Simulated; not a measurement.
```json
{"subject": "Ga2Se3 (Cc): relaxation for a chemical potential", "lattice_ang": [[3.3247, -5.8265, -0.0059], [3.3247, 5.8265, -0.0059], [-2.13, 0.0, 6.2851]], "atoms": [["Ga", 0.7817, 0.279, 0.505], ["Ga", 0.279, 0.7817, 0.005], ["Ga", 0.4143, 0.5858, 0.5012], ["Ga", 0.5858, 0.4143, 0.0012], ["Se", 0.5933, 0.749, 0.8892], ["Se", 0.749, 0.5933, 0.3892], ["Se", 0.0462, 0.211, 0.3583], ["Se", 0.211, 0.0462, 0.8583], ["Se", 0.3773, 0.903, 0.394], ["Se", 0.903, 0.3773, 0.894]], "method": "plane-wave PAW DFT, PBEsol; relaxation of a reference phase for chemical potentials; PAW set soft_1", "program": "unnamed code", "settings": "cutoff 420 eV, 5×5×4 k-mesh, smearing width 0.01 eV, PAW set soft 1", "cost": "1 run, 1.9 min in all on 4 threads of Arm Neoverse V1, shared host (the runs of this entry)", "results": {"formation_energy_from_ga_alpha_ga_cmce_and_se_trigonal_grey_selenium": "-0.560 eV/atom", "volume_per_atom_start_and_end": "25.17 and 24.34 Å³", "cell_vectors_at_the_end_lengths": "6.708, 6.708, 6.636 Å"}}
```

[Logs are printed without paths, hosts, clocks, repeated set-up lines and the standing remarks that a program may print on its own settings, such as how far it seeks lower states.]

[Hosts, paths, dates, database ids (printed as entryN), source tags and the programs' standing remarks are cut or masked in the printed files.]
